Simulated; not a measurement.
## AlNi (Pm-3m): free strain along [010] against strain, fitted and tested on a withheld row

The database entry behind the starting cell differs from later determinations by our own check (about 0.2 % short), so it need not match the best structure at ambient conditions.

System: AlNi (Pm-3m), 1 Al and 1 Ni in the cell. From the study “AlNi (Pm-3m): modes against uniaxial strain along [001]”.

Method: DFT LDA, scalar-relativistic, plane waves, PAW; PAW set soft_1. Settings shared by all rows: cutoff 420 eV. The runs are without spin polarisation, although the cell has an odd electron count. The PAW files were made for PBE; the program adapts parts of them to the functional of the run, but their partial waves stay those of PBE, an approximation that was not tested in this session. Only the zone centre was solved, so an instability at another wavevector cannot show here.

Stress is positive in compression; energies are extrapolated to zero smearing, and E0 is that at rest; the edges not held and the atoms are relaxed in each cell; all runs use 16×16×16 k points and Methfessel-Paxton smearing of 0.2 eV.

The table, with one value held back:

```csv
strain (%),free strain along [010] (%)
-4,1.596
-3,1.173
-2,?
-1,0.372
0,0.000
1,-0.373
2,-0.755
3,-1.139
4,-1.524
```

Fit the rows given and predict the free strain along [010] at strain = -2 %.

**Law.** A free edge answers a strain in proportion at first, so a cubic holds the ratio and its change. In symbols, y = c0 + c1 x + c2 x² + c3 x³, both in %, with free strain along [010] in %.

**Fit.** Least squares on 8 rows gives c0 = -0.0026857, c1 = -0.37677, c2 = 0.0023535 and c3 = -8.4551e-4.

| strain (%) | computed | fit | computed − fit |
| --- | --- | --- | --- |
| -4 | 1.596 | 1.5962 | -0.0002 |
| -3 | 1.173 | 1.1716 | 0.0014 |
| -1 | 0.372 | 0.3773 | -0.0053 |
| 0 | 0.000 | -0.0027 | 0.0027 |
| 1 | -0.373 | -0.3779 | 0.0049 |
| 2 | -0.755 | -0.7536 | -0.0014 |
| 3 | -1.139 | -1.1346 | -0.0044 |
| 4 | -1.524 | -1.5262 | 0.0022 |

At zero strain the ratio is −c1 = 0.377, the Poisson ratio for this pair of directions.

**Prediction.** At strain = -2 % the law predicts 0.7670 %. The computed value is 0.761 %, 0.0060 below the prediction (0.8 % of it). The row lies between fitted rows, so this is an interpolation. The miss is 1.8 times the rms residual of the fit, 0.0033.

Measured cost of this study's runs, whether or not they are used above (LDA, AlNi, 2 atoms, cutoff 420 eV), all on 4 threads of Intel Xeon Platinum 8375C at 2.90GHz (Ice Lake), shared host:

| run | k-mesh | runs | wall time |
| --- | --- | --- | --- |
| cell relaxation | 8×8×8 | 1 | 2.1 s |
| cell relaxation | 14×14×14 | 1 | 4.6 s |
| cell relaxation | 16×16×16 | 9 | 5 to 16 s each |
| DFPT phonons | 16×16×16 | 9 | 13 to 32 s each |

[Logs are printed without paths, hosts, clocks, repeated set-up lines and the standing remarks that a program may print on its own settings, such as how far it seeks lower states.]

[Hosts, paths, dates, database ids (printed as entryN), source tags and the programs' standing remarks are cut or masked in the printed files.]
